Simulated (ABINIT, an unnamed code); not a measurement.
**ZnCl2 (P4_2/nmc): changed settings of a GW run in ABINIT**

A base run on ZnCl2 (P4_2/nmc), then changed inputs.

Calculated with ABINIT 10.8.3; LDA and many-body steps on it, plane waves.

The database entry behind the starting cell has ideal inner coordinates that were not refined, so it need not match the best structure at ambient conditions.

## Step 1: Set-up

It takes space group P4_2/nmc (No. 137, tetragonal). The conventional cell has a = 3.700 Å, b = 3.700 Å, c = 10.670 Å, α = 90.00°, β = 90.00°, γ = 90.00°. Nearest to Zn lie 4 Cl at 2.28 Å. Cl has 2 Zn at 2.28 Å nearest. Farther neighbours and most contacts between anions are not listed.

The cell and positions come from the Crystallography Open Database and are kept as given unless a step says otherwise.

## Step 2: Screening, 4×4×1 mesh, 211 bands, screening to 141.5 eV

This step: ABINIT 10.8.3; RPA screening on LDA, plane waves, norm-conserving pseudopotentials.

The RPA dielectric matrix is built and inverted for each q.

Contents of run.abi:

```
acell 3*1.0 Angstrom
rprim 
  3.700000000000 0.000000000000 0.000000000000
  0.000000000000 3.700000000000 0.000000000000
  0.000000000000 0.000000000000 10.670000000000
ntypat 2
znucl 30 17
natom 6
typat 1 1 2 2 2 2
xred 
  0.000000000000 0.000000000000 0.000000000000
  0.500000000000 0.500000000000 0.500000000000
  0.000000000000 0.500000000000 0.125000000000
  0.000000000000 0.500000000000 0.625000000000
  0.500000000000 0.000000000000 0.375000000000
  0.500000000000 0.000000000000 0.875000000000
pp_dirpath "pseudos"
pseudos "Zn.upf, Cl.upf"
ecut 30
ngkpt 4 4 1
nshiftk 1
shiftk 0 0 0
kptopt 1
chksymbreak 0
istwfk *1
occopt 1
irdwfk 1
optdriver 3
nband 211
ecuteps 5.2
inclvkb 2
awtr 1
symchi 1
indata_prefix "in"
outdata_prefix "out"
tmpdata_prefix "tmp"
```

Command:

```console
$ OMP_NUM_THREADS=1 mpirun -n 4 abinit run.abi > log
```

What it wrote:

```text
.Version 10.8.3 of ABINIT. v10.8.2 released Aug 2026.

 Symmetries : space group P4_2/n m c (#137); Bravais tP (primitive tetrag.)
[... echo of the input left out ...]
== DATASET  1 ==================================================================
-   mpi_nproc: 4, omp_nthreads: 1 (-1 if OMP is not activated)

--- !DatasetInfo
iteration_state: {dtset: 1, }
dimensions: {natom: 6, nkpt: 6, mband: 211, nsppol: 1, nspinor: 1, nspden: 1, mpw: 7785, }
cutoff_energies: {ecut:  30.0, pawecutdg:  -1.0, }
electrons: {nelect:   6.80000000E+01, charge:   0.00000000E+00, occopt:   1.00000000E+00, tsmear:   1.00000000E-02, }

 SCREENING: Calculation of the susceptibility and dielectric matrices

 Based on a program developped by R.W. Godby, V. Olevano, G. Onida, and L. Reining.
 Incorporated in ABINIT by V. Olevano, G.-M. Rignanese, and M. Torrent.
.Using double precision arithmetic ; gwpc =  8

[... cell and pseudopotentials left out ...]
--------------------------------------------------------------------------------

 ==== K-mesh for the wavefunctions ====
 Number of points in the irreducible wedge :     6
[... list of points left out ...]
 Together with 16 symmetry operations and time-reversal symmetry
 yields    16 points in the full Brillouin Zone.

 ==== Q-mesh for the screening function ====
 Number of points in the irreducible wedge :     6
[... list of points left out ...]
 Together with 16 symmetry operations and time-reversal symmetry
 yields    16 points in the full Brillouin Zone.

 setmesh: FFT mesh size selected  =    32x   32x   80
          total number of points  =        81920

 vcoul_init : cutoff-mode = AUXILIARY_FUNCTION
 q-points for optical limit:   1
     1)      0.000010    0.000020    0.000030

- screening: taking advantage of time-reversal symmetry
- Maximum band index for partially occupied states nbvw = 34
- Remaining bands to be divided among processors   nbcw = 177
- Number of bands treated by each node ~44

 Number of electrons calculated from density =   68.0000; Expected =   68.0000
 average of density, n =  0.068983
 r_s =    1.5126
 omega_plasma =   25.3354 [eV]

 calculating chi0 at frequencies [eV] :
  1    0.000000E+00    0.000000E+00
  2    0.000000E+00    2.533540E+01

--------------------------------------------------------------------------------
  q-point number  1        q = ( 0.000000, 0.000000, 0.000000) [r.l.u.]
--------------------------------------------------------------------------------
[... chi0 elements left out ...]
 For q-point:  0.000010 0.000020 0.000030
  dielectric constant =   3.2905
  dielectric constant without local fields =   3.8222

  Average fulfillment of the sum rule on Im[epsilon] for q-point    1 :     48.13  [%]
[... wings left out ...]
  q-point number  2        q = ( 0.250000, 0.000000, 0.000000) [r.l.u.]
--------------------------------------------------------------------------------
[... chi0 elements left out ...]
  Average fulfillment of the sum rule on Im[epsilon] for q-point    2 :     49.78  [%]

 [... 4 further q-points ...]
```

Elapsed: 12 min, on 4 MPI ranks of Intel Xeon Platinum 8259CL at 2.50GHz (Skylake/Cascade Lake), shared host; peak memory 3.1 GiB.

This step gave:

```
ε∞ with local fields, on this mesh, along the program's q direction : 3.291
the same without local fields                                       : 3.822
plasma frequency                                                    : 25.34 eV
plane waves in the screening matrix                                 : 545
```

Local fields lower ε∞ by 14 %. On a Γ-centred mesh this coarse the value itself is usually too large, while a short band sum pulls it down.

## Step 3: Base

The self-energy is evaluated for the states that the input lists, and the levels follow from it, in one-shot runs by the linearised quasiparticle equation.

This step: G0W0 on LDA, plane waves, norm-conserving pseudopotentials.

Edit run.abi of step 2 so:

```diff
@@ -27,8 +27,15 @@
 irdwfk 1
-optdriver 3
+optdriver 4
 nband 211
+gwcalctyp 0
+ecutsigx 30
+symsigma 1
+nkptgw 1
+kptgw 
+  0.0000000000 0.0000000000 0.0000000000
+bdgw 
+  33 36
 ecuteps 5.2
-inclvkb 2
-awtr 1
-symchi 1
+irdscr 1
+ppmodel 1
 indata_prefix "in"
```

What it wrote:

```text
.Version 10.8.3 of ABINIT. v10.8.2 released Aug 2026.

 Symmetries : space group P4_2/n m c (#137); Bravais tP (primitive tetrag.)
[... echo of the input left out ...]
== DATASET  1 ==================================================================
-   mpi_nproc: 4, omp_nthreads: 1 (-1 if OMP is not activated)

--- !DatasetInfo
iteration_state: {dtset: 1, }
dimensions: {natom: 6, nkpt: 6, mband: 211, nsppol: 1, nspinor: 1, nspden: 1, mpw: 7785, }
cutoff_energies: {ecut:  30.0, pawecutdg:  -1.0, }
electrons: {nelect:   6.80000000E+01, charge:   0.00000000E+00, occopt:   1.00000000E+00, tsmear:   1.00000000E-02, }

 SIGMA: Calculation of the GW corrections

 Based on a program developped by R.W. Godby, V. Olevano, G. Onida, and L. Reining.
 Incorporated in ABINIT by V. Olevano, G.-M. Rignanese, and M. Torrent.
.Using double precision arithmetic ; gwpc =  8

[... cell and pseudopotentials left out ...]
--------------------------------------------------------------------------------

 ==== K-mesh for the wavefunctions ====
 Number of points in the irreducible wedge :     6
[... list of points left out ...]
 Together with 16 symmetry operations and time-reversal symmetry
 yields    16 points in the full Brillouin Zone.

 ==== Q-mesh for screening function ====
 Number of points in the irreducible wedge :     6
[... list of points left out ...]
 Together with 16 symmetry operations and time-reversal symmetry
 yields    16 points in the full Brillouin Zone.

 vcoul_init : cutoff-mode = AUXILIARY_FUNCTION
 q-points for optical limit:   1
     1)      0.000010    0.000020    0.000030
 setmesh: FFT mesh size selected  =    36x   36x  100
          total number of points  =       129600

 Number of electrons calculated from density =   68.0000; Expected =   68.0000
 average of density, n =  0.068983
 r_s =    1.5126
 omega_plasma =   25.3354 [eV]

 === KS Band Gaps ===
  >>>> For spin  1
   Minimum direct gap =   3.5111 [eV], located at k-point      :   0.0000  0.0000  0.0000
   Fundamental gap    =   3.5111 [eV], Top of valence bands at :   0.0000  0.0000  0.0000
                                       Bottom of conduction at :   0.0000  0.0000  0.0000
 SIGMA fundamental parameters:
 PLASMON POLE MODEL  1
 number of plane-waves for SigmaX                 7785
 number of plane-waves for SigmaC and W            545
 number of plane-waves for wavefunctions          7785
 number of bands                                   211
 number of independent spin polarizations            1
 number of spinorial components                      1
 number of k-points in IBZ                           6
 number of q-points in IBZ                           6
 number of symmetry operations                      16
 number of k-points in BZ                           16
 number of q-points in BZ                           16
 number of frequencies for dSigma/dE                 9
 frequency step for dSigma/dE [eV]                0.25
 number of omega for Sigma on real axis              0
 max omega for Sigma on real axis  [eV]           0.00
 zcut for avoiding poles [eV]                     0.10

 EPSILON^-1 parameters (SCR file):
 dimension of the eps^-1 matrix on file            545
 dimension of the eps^-1 matrix used               545
 number of plane-waves for wavefunctions          7785
 number of bands                                   211
 number of q-points in IBZ                           6
 number of frequencies                               2
 number of real frequencies                          1
 number of imag frequencies                          1

 matrix elements of self-energy operator (all in [eV])

 Perturbative Calculation

--- !SelfEnergy_ee
iteration_state: {dtset: 1, }
kpoint     : [   0.000,    0.000,    0.000, ]
spin       : 1
KS_gap     :    3.511
QP_gap     :    6.204
Delta_QP_KS:    2.693
data: !SigmaeeData |
     Band     E0 <VxcDFT>   SigX SigC(E0)      Z dSigC/dE  Sig(E)    E-E0       E
       33  -0.041 -16.194 -20.787   2.777   0.795  -0.258 -17.638  -1.444  -1.484
       34  -0.041 -16.194 -20.787   2.777   0.795  -0.258 -17.638  -1.444  -1.484
       35   3.471 -11.669  -6.931  -3.241   0.835  -0.198 -10.419   1.250   4.720
       36   4.779 -13.616  -8.602  -3.304   0.823  -0.215 -12.209   1.407   6.186

== END DATASET(S) ==============================================================
================================================================================

 -outvars: echo values of variables after computation  --------
           etotal      0.0000000000E+00
            nband         211
             nkpt           6
          spgroup         137
 [... the other variables as echoed above ...]

 Calculation completed.
```

It took 52 s on 4 MPI ranks; peak memory 2.6 GiB.

Numbers from this step:

```yaml
g0w0_gap_on_the_points_computed: 6.204 eV
starting_gap_on_the_mesh: 3.511 eV
k_of_the_valence_top: 0, 0, 0
k_of_the_conduction_bottom: 0, 0, 0
z_at_the_valence_top: 0.795
z_at_the_conduction_bottom: 0.835
least_direct_g0w0_gap_on_the_computed_points: 6.204 eV
```

The gap on the mesh goes from 3.51 eV to 6.20 eV, a correction of +2.69 eV.

## Step 4: Scissors in G

Edit run.abi of step 3 so:

```diff
@@ -40,2 +40,3 @@
 ppmodel 1
+mbpt_sciss 0.5 eV
 indata_prefix "in"
```

What it wrote:

```text
.Version 10.8.3 of ABINIT. v10.8.2 released Aug 2026.

 Symmetries : space group P4_2/n m c (#137); Bravais tP (primitive tetrag.)
[... echo of the input left out ...]
== DATASET  1 ==================================================================
-   mpi_nproc: 4, omp_nthreads: 1 (-1 if OMP is not activated)

--- !DatasetInfo
iteration_state: {dtset: 1, }
dimensions: {natom: 6, nkpt: 6, mband: 211, nsppol: 1, nspinor: 1, nspden: 1, mpw: 7785, }
cutoff_energies: {ecut:  30.0, pawecutdg:  -1.0, }
electrons: {nelect:   6.80000000E+01, charge:   0.00000000E+00, occopt:   1.00000000E+00, tsmear:   1.00000000E-02, }

 SIGMA: Calculation of the GW corrections

 Based on a program developped by R.W. Godby, V. Olevano, G. Onida, and L. Reining.
 Incorporated in ABINIT by V. Olevano, G.-M. Rignanese, and M. Torrent.
.Using double precision arithmetic ; gwpc =  8

[... cell and pseudopotentials left out ...]
--------------------------------------------------------------------------------

 ==== K-mesh for the wavefunctions ====
 Number of points in the irreducible wedge :     6
[... list of points left out ...]
 Together with 16 symmetry operations and time-reversal symmetry
 yields    16 points in the full Brillouin Zone.

 ==== Q-mesh for screening function ====
 Number of points in the irreducible wedge :     6
[... list of points left out ...]
 Together with 16 symmetry operations and time-reversal symmetry
 yields    16 points in the full Brillouin Zone.

 vcoul_init : cutoff-mode = AUXILIARY_FUNCTION
 q-points for optical limit:   1
     1)      0.000010    0.000020    0.000030
 setmesh: FFT mesh size selected  =    36x   36x  100
          total number of points  =       129600

 Number of electrons calculated from density =   68.0000; Expected =   68.0000
[...]
number of q-points in IBZ                           6
 number of symmetry operations                      16
 number of k-points in BZ                           16
 number of q-points in BZ                           16
 number of frequencies for dSigma/dE                 9
 frequency step for dSigma/dE [eV]                0.25
 number of omega for Sigma on real axis              0
 max omega for Sigma on real axis  [eV]           0.00
 zcut for avoiding poles [eV]                     0.10
 scissor energy [eV]                              0.50

 EPSILON^-1 parameters (SCR file):
 dimension of the eps^-1 matrix on file            545
 dimension of the eps^-1 matrix used               545
 number of plane-waves for wavefunctions          7785
 number of bands                                   211
 number of q-points in IBZ                           6
 number of frequencies                               2
 number of real frequencies                          1
 number of imag frequencies                          1

 matrix elements of self-energy operator (all in [eV])

 Perturbative Calculation

--- !SelfEnergy_ee
iteration_state: {dtset: 1, }
kpoint     : [   0.000,    0.000,    0.000, ]
spin       : 1
KS_gap     :    3.511
QP_gap     :    6.256
Delta_QP_KS:    2.745
data: !SigmaeeData |
     Band     E0 <VxcDFT>   SigX SigC(E0)      Z dSigC/dE  Sig(E)    E-E0       E
       33  -0.041 -16.194 -20.787   2.801   0.796  -0.256 -17.620  -1.426  -1.466
       34  -0.041 -16.194 -20.787   2.801   0.796  -0.256 -17.620  -1.426  -1.466
       35   3.471 -11.669  -6.931  -3.258   0.835  -0.197 -10.350   1.319   4.790
       36   4.779 -13.616  -8.602  -3.324   0.824  -0.214 -12.136   1.480   6.260

== END DATASET(S) ==============================================================
================================================================================

 -outvars: echo values of variables after computation  --------
           etotal      0.0000000000E+00
            nband         211
             nkpt           6
          spgroup         137
 [... the other variables as echoed above ...]

 Calculation completed.
```

It took 49 s on 4 MPI ranks; peak memory 2.6 GiB.

This step gave:

```
G0W0 gap on the points computed              : 6.256 eV
starting gap on the mesh                     : 3.511 eV
k of the valence top                         : 0, 0, 0
k of the conduction bottom                   : 0, 0, 0
Z at the valence top                         : 0.796
Z at the conduction bottom                   : 0.835
least direct G0W0 gap on the computed points : 6.256 eV
```

## Step 5: Exchange cutoff of one hartree

Edit run.abi of step 4 so:

```diff
@@ -30,3 +30,3 @@
 gwcalctyp 0
-ecutsigx 30
+ecutsigx 1
 symsigma 1
@@ -40,3 +40,2 @@
 ppmodel 1
-mbpt_sciss 0.5 eV
 indata_prefix "in"
```

What it wrote:

```text
.Version 10.8.3 of ABINIT. v10.8.2 released Aug 2026.

 Symmetries : space group P4_2/n m c (#137); Bravais tP (primitive tetrag.)
[... echo of the input left out ...]
== DATASET  1 ==================================================================
-   mpi_nproc: 4, omp_nthreads: 1 (-1 if OMP is not activated)

--- !DatasetInfo
iteration_state: {dtset: 1, }
dimensions: {natom: 6, nkpt: 6, mband: 211, nsppol: 1, nspinor: 1, nspden: 1, mpw: 7785, }
cutoff_energies: {ecut:  30.0, pawecutdg:  -1.0, }
electrons: {nelect:   6.80000000E+01, charge:   0.00000000E+00, occopt:   1.00000000E+00, tsmear:   1.00000000E-02, }

 SIGMA: Calculation of the GW corrections

 Based on a program developped by R.W. Godby, V. Olevano, G. Onida, and L. Reining.
 Incorporated in ABINIT by V. Olevano, G.-M. Rignanese, and M. Torrent.
.Using double precision arithmetic ; gwpc =  8

[... cell and pseudopotentials left out ...]
--------------------------------------------------------------------------------

 ==== K-mesh for the wavefunctions ====
 Number of points in the irreducible wedge :     6
[... list of points left out ...]
 Together with 16 symmetry operations and time-reversal symmetry
 yields    16 points in the full Brillouin Zone.

 ==== Q-mesh for screening function ====
 Number of points in the irreducible wedge :     6
[... list of points left out ...]
 Together with 16 symmetry operations and time-reversal symmetry
 yields    16 points in the full Brillouin Zone.

 vcoul_init : cutoff-mode = AUXILIARY_FUNCTION
 q-points for optical limit:   1
     1)      0.000010    0.000020    0.000030
 setmesh: FFT mesh size selected  =    24x   24x   60
          total number of points  =        34560

 Number of electrons calculated from density =   68.0000; Expected =   68.0000
[...]
number of k-points in IBZ                           6
 number of q-points in IBZ                           6
 number of symmetry operations                      16
 number of k-points in BZ                           16
 number of q-points in BZ                           16
 number of frequencies for dSigma/dE                 9
 frequency step for dSigma/dE [eV]                0.25
 number of omega for Sigma on real axis              0
 max omega for Sigma on real axis  [eV]           0.00
 zcut for avoiding poles [eV]                     0.10

 EPSILON^-1 parameters (SCR file):
 dimension of the eps^-1 matrix on file            545
 dimension of the eps^-1 matrix used                49
 number of plane-waves for wavefunctions          7785
 number of bands                                   211
 number of q-points in IBZ                           6
 number of frequencies                               2
 number of real frequencies                          1
 number of imag frequencies                          1

 matrix elements of self-energy operator (all in [eV])

 Perturbative Calculation

--- !SelfEnergy_ee
iteration_state: {dtset: 1, }
kpoint     : [   0.000,    0.000,    0.000, ]
spin       : 1
KS_gap     :    3.511
QP_gap     :    4.506
Delta_QP_KS:    0.995
data: !SigmaeeData |
     Band     E0 <VxcDFT>   SigX SigC(E0)      Z dSigC/dE  Sig(E)    E-E0       E
       33  -0.041 -16.194 -15.285   2.870   0.828  -0.207 -13.064   3.130   3.090
       34  -0.041 -16.194 -15.285   2.870   0.828  -0.207 -13.064   3.130   3.090
       35   3.471 -11.669  -3.690  -3.128   0.851  -0.176  -7.543   4.125   7.596
       36   4.779 -13.616  -4.494  -3.044   0.844  -0.185  -8.487   5.129   9.908

== END DATASET(S) ==============================================================
================================================================================

 -outvars: echo values of variables after computation  --------
           etotal      0.0000000000E+00
            nband         211
             nkpt           6
          spgroup         137
 [... the other variables as echoed above ...]

 Calculation completed.
```

The job ended after 10 s (4 MPI ranks; peak memory 1 GiB; 39 s of CPU time).

The run ended normally, though the input holds a fault or crude settings.

The fault put into this input: exchange cutoff of one hartree. It printed a gap of 4.51 eV, an artefact of the input.

## Step 6: Side by side

Times are wall times on 4 MPI ranks of Intel Xeon Platinum 8259CL at 2.50GHz (Skylake/Cascade Lake), shared host. The host was busy with other work, so they are no guide to cost. A run's time includes the screening step that it read.

```tsv
run	mesh	bands	screening cutoff (eV)	DFT gap (eV)	gap on the mesh (eV)	direct (eV)	ε∞ used	time
base	4×4×1	211	141.5	3.511	6.204	6.204	3.29	13 min
scissors in G	4×4×1	211	141.5	3.511	6.256	6.256	3.29	13 min
```

## Step 7: Outcome

| Item | Value |
| --- | --- |
| base | 6.204 eV |
| scissors in G | 6.256 eV |
| known limits | not at the basis limit; d shell near the gap, gap tends to lie low; coarse k mesh |

**Reading.** Scissors in G: +0.052 eV against base (keys changed: mbpt_sciss). Bands and cutoff are finite, so the gap is not at the basis limit. The miss can reach some tenths of an eV and take either sign; the mesh is an error of its own. In the G0W0 runs levels were corrected at 1 k point alone, so a gap called «on the mesh» is the least over those, and an edge elsewhere would be missed. The 4×4×1 mesh is coarse for this cell, which bears on the long-range parts of exchange and screening. A d shell, filled or nearly so, lies near the gap. One-shot GW converges very slowly in bands there, not always from below, and on a semilocal start the gap tends to come out low; starts rich in exact exchange can overshoot instead.

[Paths, hosts, dates, memory and timing lines, banners, echoed tables and standing remarks are left out of the program output.]

[Logs are printed without paths, hosts, clocks, repeated set-up lines and the standing remarks that a program may print on its own settings, such as how far it seeks lower states.]

[Runs of the session that timed out or met a known fault of the program may be left out.]

[Hosts, paths, dates, database ids (printed as entryN), source tags and the programs' standing remarks are cut or masked in the printed files.]

[G0W0 gaps are taken among the corrected bands and points alone; a level outside them can change the order at an edge.]

[Where the unnamed code stands beside ABINIT at settings called matched, ABINIT's density can come from a denser mesh and the files from another edition; pairs whose starting gaps differed by over 0.03 eV were left out, so agreement reads better than it is.]
